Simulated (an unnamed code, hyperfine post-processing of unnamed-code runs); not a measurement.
# From spin density to shift: 137Ba in Ba2Fe2S2OF2

A spin-polarised calculation (DFT, PBEsol+U, plane-wave PAW, default files (PAW set soft_2), collinear spin, scalar-relativistic; the unnamed code) with all Fe moments parallel (S = 2 each) puts a spin density ρ↑ − ρ↓ of 0.5724 e/Å³, counted along the moments, at one Ba nucleus (12 Fe through links of 79° (8), 90° (4) and 141° (8)). Take g = 2, spin-only moments and Θ = 0 K (a pure Curie law); γ/2π of 137Ba is 4.7634 MHz/T.

**Task.** Find the contact field, the hyperfine constant and the contact shift at 298 K and 400 K, supposing that the crystal is a paramagnet with these local moments at both.

1. A spin density ρ_s carries a moment density μB ρ_s, and the contact field is B_c = (2μ₀/3) μB ρ_s. For 1 e/Å³ that is 7.769 T, so B_c = 4.447 T.

2. With H = A S·I summed over the ions, A = γB_c/(2πS) = 4.7634 × 4.447 / 2 = 10.6 MHz.

3. In a field B0 the paramagnet reaches only a fraction of saturation, M/M_sat = g μB (S + 1) B0 / [3 k_B (T − Θ)]. At 298 K this is 4.5081e-03 per tesla, or 3.18 % at 7.05 T.

4. The shift is that fraction of B_c over B0, so B0 drops out: δ = 4.447 × 4.5081e-03 × 10⁶ = 20000 ppm at 298 K.

5. At 400 K it scales by (298 − Θ)/(400 − Θ) = 0.745, to 14900 ppm.

6. The sign says that the spin at the nucleus is parallel to the Fe moments, as where half-filled orbitals delocalise onto the site. Over this level and the 1 other of the session's ladder with the same moment and an open gap (any hybrids aside), the field runs from 4.45 to 4.83 T. Spin flips in this cell gave a rough Θ of -273 K, not relied on, which would scale the first shift by 0.52. Orbital and pseudocontact parts are not included.

Cost of the run (unnamed code, SCF and fields at the nuclei, PBEsol+U, spin-polarised, Ba2Fe2S2OF2, 9 atoms, k-mesh 7×7×7, cutoff 420 eV): 62 s of wall time on 4 threads of Arm Neoverse N1, shared host.

[Hosts, paths, dates, database ids (printed as entryN), source tags and the programs' standing remarks are cut or masked in the printed files.]
